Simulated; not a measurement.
# Collinear magnetic orders of EuZn2As2

Wanted: the moments of EuZn2As2 and the energy of each order that was tried.

Calculated with an electronic-structure code; PBEsol with U = 6 eV on Eu f; plane-wave spin-polarised DFT, collinear, default PAW files, self-consistent single point.

**Measured values to reproduce.**

“Canted antiferromagnetic order in EuZn2As2 single crystals” (2022, pmc:9427830) reports for EuZn2As2, trigonal, by VSM magnetization (single crystal from Sn flux, 2 K): moment (saturation moment per Eu) 7 μB [field-saturated moment, given as a rounded value matching the Eu2+ expectation].

### 1. Set-up

Symmetry: P-3m1, No. 164, trigonal system. The conventional cell has a = 4.207 Å, b = 4.207 Å, c = 7.088 Å, α = 90.00°, β = 90.00°, γ = 120.00°. Eu has 6 As at 3.08 Å nearest. Nearest to Zn lie 4 As at 2.53 to 2.59 Å. As has 4 Zn at 2.53 to 2.59 Å and 3 Eu at 3.08 Å nearest. Farther neighbours are not listed.

### 2. Start 1: ferro +

The first start has every moment pointing the same way.

File input.yaml:

```yaml
crystal:
  lattice:
    - [4.2070070711, 0.0, 0.0]
    - [-2.1035035355, 3.6433749974, 0.0]
    - [0.0, 0.0, 7.0875974526]
  atoms:
    - { symbol: Eu, position: [0.0, 0.0, 0.0], spin: 7.0 }
    - { symbol: Zn, position: [0.66666667, 0.33333333, 0.36750673] }
    - { symbol: Zn, position: [0.33333333, 0.66666667, 0.63249327] }
    - { symbol: As, position: [0.66666667, 0.33333333, 0.73305313] }
    - { symbol: As, position: [0.33333333, 0.66666667, 0.26694687] }
magnetization:
  spin_polarized: true
kpoints:
  mp_grid: { grid: [10, 10, 6] }
hamiltonian:
  xc: pbesol
  hubbard: { sites: [{ species: Eu, l: f, u_eff: 6.0 }] }
scf:
  occupations: { method: fermi_dirac, width: 0.15 }
  lower_state_search: "off"
checkpoint:
  write: ground.run
  compress: false
  write_wavefunctions: false
  write_every: 100000
```

On the command line:

```
$ dft run input.yaml --threads 4 --pin off --max-ram 8192MiB --backend cpu --events-out ev --progress --plain --runs-dir out
```

Numbers of over 12 decimals in the logs are rounded to 6 here.

The program printed:

```text
Eu: projections on atomic orbitals take those of the free atom [Kr 4d10] 4f7 5s2 5p6 5d0 6s2, of charge +0.00 (hamiltonian.pseudopotentials.projection_atoms); the dataset's partial waves leave at most 1.0e-3 of an orbital's norm unspanned inside its sphere
Zn: projections on atomic orbitals take those of the free atom [Ar] 3d10 4s2, of charge +0.00 (hamiltonian.pseudopotentials.projection_atoms); the dataset's partial waves leave at most 6.8e-7 of an orbital's norm unspanned inside its sphere
As: projections on atomic orbitals take those of the free atom [Ar] 3d10 4s2 4p3, of charge +0.00 (hamiltonian.pseudopotentials.projection_atoms); the dataset's partial waves leave at most 1.7e-6 of an orbital's norm unspanned inside its sphere
band count auto-derived: 48, from the close of a first SCF at 47 (N_el = 71.0; filled up to band 36; 47 by the electrons, moments and atoms)
Engine: dft, aarch64-unknown-linux-gnu
Pseudopotentials: kind: paw
Pseudopotential: Eu, paw, valence charge 17, recommended cutoff 420 eV (normal), Eu.paw
Pseudopotential: Zn, paw, valence charge 12, recommended cutoff 420 eV (normal), Zn.paw
Pseudopotential: As, paw, valence charge 15, recommended cutoff 420 eV (normal), As.paw
Functional definition: PBEsol
  exchange = pbesol_x
  correlation = pbesol_c
Crystal: 5 atoms, lattice volume = 108.637 Å³
Basis set: ecut = 420 eV, 2081 PW (Γ)
Bands: 47, of which v1, the nominal top of the filled ones, is band 36 counted from 1 (35 counted from 0)
Symmetry: 12 space group operations
Space group: P-3m1 (ITA 164), of the structure as read, at distance tolerance 4.8e-5 Å
Magnetic group: BNS 164.85 (UNI 1315), of the structure as read, at distance tolerance 4.8e-5 Å
k-points: 72 of 600
Non-local potential: Eu, projectors of the file, l = 0: 3, l = 1: 2, l = 2: 2, l = 3: 3
Non-local potential: Zn, projectors of the file, l = 0: 2, l = 1: 2, l = 2: 3, l = 3: 1
Non-local potential: As, projectors of the file, l = 0: 2, l = 1: 2, l = 2: 3, l = 3: 1
PAW form: soft (Blöchl's): semilocal exchange-correlation on the pseudo side does not see the compensation charge
PAW frozen core: Eu, regenerated for the run's functional, and the local potential with it (the file was generated under x = pbe(κ = 0.804, μ = 0.219515), c = pbe(β = 0.066725))
PAW frozen core: Zn, regenerated for the run's functional, and the local potential with it (the file was generated under x = pbe(κ = 0.804, μ = 0.219515), c = pbe(β = 0.066725))
PAW frozen core: As, regenerated for the run's functional, and the local potential with it (the file was generated under x = pbe(κ = 0.804, μ = 0.219515), c = pbe(β = 0.066725))
PAW one-centre angular grid: Eu, 590 points (default); XC on 64 Gauss nodes
PAW one-centre angular grid: Zn, 590 points (default); XC on 64 Gauss nodes
PAW one-centre angular grid: As, 590 points (default); XC on 64 Gauss nodes
Initial density: superposition of atomic densities (chi_scale 0.1, normalization cell)
Starting moments: Σ|m| = 7 μB on 1 of 5 sites
Initial wavefunctions: pseudopotential atomic-orbital guess
Functional: x = pbesol(κ = 0.804, μ = 0.123457), c = pbesol(β = 0.046)
SCF iter   1: F=—  HF=-24854.885206 eV  |F-HF|=—  |Δ(HF+E_count)|=         —  Δρ=1.97e-1 (↑1.97e-1 ↓1.50e-1)  dr2=8.34e0  dr2_m=2.95e1  M=7.043 μB ∫|m|=7.614 μB  β_m=1.00  ethr=3.10e-3  ⟨swp⟩=6.0  Hψ=26416  notcnv=0
preconditioner: auto → Kerker (q_TF=auto, 2.542 Å⁻¹)  [metal: Δε(μ)=0.087 eV  Ē_g=10.389 eV  σ=0.150 eV  W_gap=0.14  n_scr=34 (ndim 8)  ℏωp=24.9 eV  f_vac=0.010  D(μ)=0.35/eV (n_scr^D=0)]
spin=Collinear: Kerker preconditioning applied to the charge; magnetization (m = ρ↑ − ρ↓) channel mixes plain (no charge-response kernel on spin).
SCF iter   2: F=—  HF=-24847.143687 eV  |F-HF|=—  |Δ(HF+E_count)|=    7.74e0  Δρ=3.78e-2 (↑3.78e-2 ↓1.94e-2)  dr2=3.36e0  dr2_m=5.83e-1  M=7.007 μB ∫|m|=7.374 μB  β_m=1.00  ethr=3.10e-3  ⟨swp⟩=3.5  Hψ=18923  notcnv=0  defer=26
SCF iter   3: F=—  HF=-24849.263005 eV  |F-HF|=—  |Δ(HF+E_count)|=    2.12e0  Δρ=9.50e-3 (↑9.50e-3 ↓7.65e-3)  dr2=9.95e-1  dr2_m=5.09e-3  M=7.002 μB ∫|m|=7.267 μB  β_m=1.00  ethr=3.10e-3  ⟨swp⟩=3.3  Hψ=14576  notcnv=0  defer=374
SCF iter   4: F=—  HF=-24851.834696 eV  |F-HF|=—  |Δ(HF+E_count)|=    2.57e0  Δρ=7.57e-3 (↑7.57e-3 ↓3.36e-3)  dr2=8.25e-2  dr2_m=1.48e-2  M=6.997 μB ∫|m|=7.219 μB  β_m=0.30  ethr=1.40e-3  ⟨swp⟩=3.9  Hψ=14646  notcnv=0  defer=379
SCF iter   5: F=—  HF=-24854.058071 eV  |F-HF|=—  |Δ(HF+E_count)|=    2.22e0  Δρ=4.70e-3 (↑2.08e-3 ↓4.70e-3)  dr2=5.05e-2  dr2_m=6.01e-3  M=6.999 μB ∫|m|=7.215 μB  β_m=1.00  ethr=1.16e-4  ⟨swp⟩=2.6  Hψ=15268  notcnv=0  defer=353
SCF iter   6: F=—  HF=-24854.793188 eV  |F-HF|=—  |Δ(HF+E_count)|=   7.35e-1  Δρ=2.37e-3 (↑2.37e-3 ↓2.30e-3)  dr2=2.64e-2  dr2_m=1.80e-3  M=6.998 μB ∫|m|=7.201 μB  β_m=1.00  ethr=7.11e-5  ⟨swp⟩=2.5  Hψ=12862  notcnv=0  defer=353
SCF iter   7: F=—  HF=-24855.157359 eV  |F-HF|=—  |Δ(HF+E_count)|=   3.64e-1  Δρ=4.43e-3 (↑4.43e-3 ↓8.95e-4)  dr2=1.86e-2  dr2_m=5.32e-3  M=6.995 μB ∫|m|=7.186 μB  β_m=0.30  ethr=3.72e-5  ⟨swp⟩=2.5  Hψ=14209  notcnv=0  defer=355
SCF iter   8: F=—  HF=-24855.274453 eV  |F-HF|=—  |Δ(HF+E_count)|=   1.17e-1  Δρ=1.30e-3 (↑1.30e-3 ↓1.02e-3)  dr2=2.10e-3  dr2_m=6.98e-4  M=6.997 μB ∫|m|=7.192 μB  β_m=1.00  ethr=2.62e-5  ⟨swp⟩=2.2  Hψ=10555  notcnv=0  defer=355
SCF iter   9: F=—  HF=-24855.339375 eV  |F-HF|=—  |Δ(HF+E_count)|=   6.49e-2  Δρ=6.35e-4 (↑5.61e-4 ↓6.35e-4)  dr2=7.57e-4  dr2_m=9.55e-5  M=6.997 μB ∫|m|=7.193 μB  β_m=1.00  ethr=2.96e-6  ⟨swp⟩=2.2  Hψ=12469  notcnv=0  defer=352
SCF iter  10: F=—  HF=-24855.369442 eV  |F-HF|=—  |Δ(HF+E_count)|=   3.01e-2  Δρ=5.10e-4 (↑5.10e-4 ↓2.95e-4)  dr2=3.90e-4  dr2_m=6.94e-5  M=6.997 μB ∫|m|=7.193 μB  β_m=0.30  ethr=1.07e-6  ⟨swp⟩=2.2  Hψ=11769  notcnv=0  defer=348
[...]
spin-set hold released at iteration 11 (settled: charge residual and site-moment steps within their bounds): the magnetisation degrees of freedom join the quasi-Newton model from the next iteration; the mixer history was flushed
[...]
SCF iter  14: F=—  HF=-24855.396930 eV  |F-HF|=—  |Δ(HF+E_count)|=   3.00e-4  Δρ=1.33e-4 (↑1.33e-4 ↓9.03e-5)  dr2=4.66e-6  dr2_m=1.19e-5  M=6.997 μB ∫|m|=7.192 μB  β_m=0.76  ethr=2.47e-8  ⟨swp⟩=2.9  Hψ=12719  notcnv=0  defer=348
SCF iter  15: F=—  HF=-24855.396938 eV  |F-HF|=—  |Δ(HF+E_count)|=   7.63e-6  Δρ=4.41e-5 (↑4.41e-5 ↓2.17e-5)  dr2=2.10e-6  dr2_m=8.30e-7  M=6.997 μB ∫|m|=7.192 μB  β_m=0.88  ethr=6.56e-9  ⟨swp⟩=2.1  Hψ=11356  notcnv=0  defer=348
SCF iter  16: F=—  HF=-24855.396939 eV  |F-HF|=—  |Δ(HF+E_count)|=   5.54e-7  Δρ=1.37e-5 (↑1.37e-5 ↓1.35e-5)  dr2=7.83e-7  dr2_m=2.04e-9  M=6.997 μB ∫|m|=7.192 μB  β_m=0.71  ethr=2.96e-9  ⟨swp⟩=2.0  Hψ=11470  notcnv=0  defer=348
SCF iter  17: F=—  HF=-24855.396938 eV  |F-HF|=—  |Δ(HF+E_count)|=   2.99e-7  Δρ=5.51e-6 (↑5.51e-6 ↓5.36e-6)  dr2=3.35e-7  dr2_m=3.76e-9  M=6.997 μB ∫|m|=7.192 μB  β_m=0.86  ethr=1.10e-9  ⟨swp⟩=2.1  Hψ=11314  notcnv=0  defer=348
SCF iter  18: F=—  HF=-24855.396938 eV  |F-HF|=—  |Δ(HF+E_count)|=   1.02e-7  Δρ=4.68e-6 (↑4.68e-6 ↓4.68e-6)  dr2=1.48e-7  dr2_m=4.40e-11  M=6.997 μB ∫|m|=7.192 μB  β_m=0.71  ethr=4.71e-10  ⟨swp⟩=2.0  Hψ=10397  notcnv=0  defer=348
SCF iter  19: F=-24855.396938 eV  HF=-24855.396938 eV  |F-HF|=1.98e-8  |Δ(HF+E_count)|=   2.32e-8  Δρ=1.55e-6 (↑1.05e-6 ↓1.55e-6)  dr2=3.01e-8  dr2_m=4.53e-10  M=6.997 μB ∫|m|=7.192 μB  ethr=1.41e-10  ⟨swp⟩=9.1  Hψ=24840  notcnv=0
SCF 1, on 47 bands, converged in 19 iterations: F = -24855.396938 eV; the run's SCF on all bands comes behind
  greatest PAW one-centre occupation: 1.000 electrons in one spin orbital (limit 2), on the Eu atom at site 0 (counted from 0), in its partial waves of l = 0
The result of the SCF on 47 bands, without forces or a stress, told ahead of the SCF on all bands, whose result is the run's:
SCF converged after 19 iterations
Magnetization: 6.9971 μB (38.9986 up, 32.0014 down)
Absolute magnetization: 7.1903 μB (∫|ρ↑−ρ↓|, with the PAW one-centre terms)
Spin contamination: 0.0291 ħ² per cell (⟨S²⟩ above its minimum at these occupations)
Per-site moments (μB) at R_I (Å): [(6.882116, 1.270028), (-0.00595578, 1.044172), (-0.00595578, 1.044172), (-0.027178, 1.044172), (-0.027178, 1.044172)]
Free energy (F): -24855.396938 eV
Harris-Foulkes:  -24855.396938 eV  (|F-HF|=1.98e-8)
Internal energy: -24855.377336 eV  (E = F + TS)
E sigma→0 (E₀):  -24855.387137 eV
Entropy (-TS):   -0.019602 eV (-3.920 meV/atom)
Fermi energy:    10.490757 eV
--- Per-component energies (eV) ---
  E_band       = -391.527486
  E_kinetic    = 822.049250
  E_local      = -8788.018565  (includes V_loc(G=0)·N_el)
  E_nonlocal   = 373.954629
  E_hartree    = 4122.758801
  E_xc         = -605.434754
  E_vxc        = -467.004741  (∫ρ·V_xc dr)
  E_hubbard    = 0.140402  (on-site DFT+U / exact-exchange correction)
  E_vhub       = -20.662240  (the Hubbard potential's part of the band-sum identity)
  E_paw        = -13457.593765  (= ΣΔE_a)
  E_vpaw       = -557.359104  (= ΣTr[D̂ρ^β])
  E_aug_tail   = -0.000640  (compensation charges beyond the density's cutoff)
  E_ewald      = -7327.347093
  E_core_change = 4.114398  (= ΣΔE_core)
  E_smearing   = -0.019602  (= −TS)
  E_closure    = 0.000000  (closes the sum)
  Σ components = -24855.396938   (vs F -24855.396938, Δ=0.00e0)
--- Band table (eV; the first three rows and the last of 144) ---
  k-point 0 ↑: bands = [... 32 lower, 8.4266, 8.5119, 8.7474, 8.7474, 10.4345, 10.5598, 10.5598, 10.8333, ... 7 higher]
  k-point 1 ↑: bands = [... 32 lower, 8.4273, 8.5119, 8.8438, 8.8438, 9.7003, 10.3708, 10.3708, 10.6398, ... 7 higher]
  k-point 2 ↑: bands = [... 32 lower, 8.4291, 8.5119, 8.8639, 9.0793, 9.0793, 9.9837, 9.9837, 10.5487, ... 7 higher]
  k-point 71 ↓: bands = [... 32 lower, 12.3637, 12.4895, 14.4903, 14.7537, 14.8664, 15.2903, 16.0777, 16.5580, ... 7 higher]
Bands: 48, of which v1, the nominal top of the filled ones, is band 36 counted from 1 (35 counted from 0)
Initial density: handed on by an earlier stage of this run
Starting moments: Σ|m| = 7 μB on 1 of 5 sites; this step starts from the density that it was given
iter 1 solved again at ethr=1.99e-7 eV; its pass at ethr=3.10e-3 eV (dr2=1.41e-4 eV) is discarded
SCF iter   1: F=—  HF=-24855.396939 eV  |F-HF|=—  |Δ(HF+E_count)|=         —  Δρ=1.49e-6 (↑1.17e-6 ↓1.49e-6)  dr2=3.06e-8  dr2_m=5.10e-10  M=6.997 μB ∫|m|=7.192 μB  β_m=0.30  ethr=1.99e-7  ⟨swp⟩=3.4  Hψ=46582  notcnv=0
eigensolver tolerance schedule: the retry pair's looser diagonalisation over-reported the residual by 4608.64 of it (diagonalisation noise at 0.42 of the residual, at the tolerance the schedule requests for it); recorded, not acted on — ethr = c·dr2/N_el stays at c = 1.0e-1
preconditioner: auto → Kerker (q_TF=auto, 2.542 Å⁻¹)  [metal: Δε(μ)=0.076 eV  Ē_g=12.134 eV  σ=0.150 eV  W_gap=0.13  n_scr=34 (ndim 8)  ℏωp=24.9 eV  f_vac=0.026  D(μ)=0.22/eV (n_scr^D=0)]
spin=Collinear: Kerker preconditioning applied to the charge; magnetization (m = ρ↑ − ρ↓) channel mixes plain (no charge-response kernel on spin).
SCF iter   2: F=—  HF=-24855.396938 eV  |F-HF|=—  |Δ(HF+E_count)|=   1.97e-7  Δρ=1.25e-6 (↑9.76e-7 ↓1.25e-6)  dr2=2.14e-8  dr2_m=4.02e-10  M=6.997 μB ∫|m|=7.192 μB  β_m=0.65  ethr=4.31e-11  ⟨swp⟩=8.2  Hψ=28825  notcnv=0
SCF iter   3: F=-24855.396938 eV  HF=-24855.396938 eV  |F-HF|=3.81e-9  |Δ(HF+E_count)|=  2.04e-10  Δρ=9.51e-7 (↑9.51e-7 ↓6.87e-7)  dr2=5.49e-9  dr2_m=1.03e-10  M=6.997 μB ∫|m|=7.192 μB  ethr=3.02e-11  ⟨swp⟩=1.5  Hψ=19676  notcnv=0
SCF 2 converged in 3 iterations: F = -24855.396938 eV  dr2 = 5.49e-9
SCF converged after 22 iterations (19 of them on 47 bands)
Magnetization: 6.9971 μB (38.9986 up, 32.0014 down)
Absolute magnetization: 7.1903 μB (∫|ρ↑−ρ↓|, with the PAW one-centre terms)
Spin contamination: 0.0291 ħ² per cell (⟨S²⟩ above its minimum at these occupations)
Per-site moments (μB) at R_I (Å): [(6.882104, 1.270028), (-0.00595499, 1.044172), (-0.00595499, 1.044172), (-0.027177, 1.044172), (-0.027177, 1.044172)]
Free energy (F): -24855.396938 eV
Harris-Foulkes:  -24855.396938 eV  (|F-HF|=3.81e-9)
Internal energy: -24855.377336 eV  (E = F + TS)
E sigma→0 (E₀):  -24855.387137 eV
Entropy (-TS):   -0.019603 eV (-3.921 meV/atom)
Fermi energy:    10.490774 eV
--- Per-component energies (eV) ---
  E_band       = -391.524168
  E_kinetic    = 822.049216
  E_local      = -8788.015224  (includes V_loc(G=0)·N_el)
  E_nonlocal   = 373.954291
  E_hartree    = 4122.756421
  E_xc         = -605.434839
  E_vxc        = -467.004863  (∫ρ·V_xc dr)
  E_hubbard    = 0.140416  (on-site DFT+U / exact-exchange correction)
  E_vhub       = -20.662200  (the Hubbard potential's part of the band-sum identity)
  E_paw        = -13457.594282  (= ΣΔE_a)
  E_vpaw       = -557.359149  (= ΣTr[D̂ρ^β])
  E_aug_tail   = -0.000640  (compensation charges beyond the density's cutoff)
  E_ewald      = -7327.347093
  E_core_change = 4.114398  (= ΣΔE_core)
  E_smearing   = -0.019603  (= −TS)
  E_closure    = 0.000000  (closes the sum)
  Σ components = -24855.396938   (vs F -24855.396938, Δ=0.00e0)
--- Band table (eV; the first three rows and the last of 144) ---
  k-point 0 ↑: bands = [... 32 lower, 8.4269, 8.5121, 8.7474, 8.7474, 10.4345, 10.5598, 10.5598, 10.8333, ... 8 higher]
  k-point 1 ↑: bands = [... 32 lower, 8.4275, 8.5121, 8.8438, 8.8438, 9.7003, 10.3709, 10.3709, 10.6398, ... 8 higher]
  k-point 2 ↑: bands = [... 32 lower, 8.4293, 8.5121, 8.8640, 9.0794, 9.0794, 9.9838, 9.9838, 10.5487, ... 8 higher]
  k-point 71 ↓: bands = [... 32 lower, 12.3637, 12.4895, 14.4903, 14.7537, 14.8664, 15.2903, 16.0777, 16.5580, ... 8 higher]
Occupation matrices written to <dir>
```

It took 34 s on 4 threads of Arm Neoverse V2, shared host; peak memory 0.94 GiB; 2.1 min of CPU time.

The column dr2 measures how far the density is from self-consistency, as an energy; F and HF (Harris–Foulkes) agree once it is small.

Site moment by atom:

```csv
atom,site moment (μB)
Eu1,6.88
Zn2,-0.01
Zn3,-0.01
As4,-0.03
As5,-0.03
```

The run ends ferromagnetic, with moments up to 6.88 μB.

(Part 1 of 2 ends here.)

[Logs and program files are shortened in this print: banners, set-up blocks, solver, clock and traceback lines can be left out without a mark of their own.]

[Logs are printed without paths, hosts, clocks, repeated set-up lines and the standing remarks that a program may print on its own settings, such as how far it seeks lower states.]

[Hosts, paths, dates, database ids (printed as entryN), source tags and the programs' standing remarks are cut or masked in the printed files.]

[Where a cell is said to come from a database of computed structures, the database is the Materials Project.]
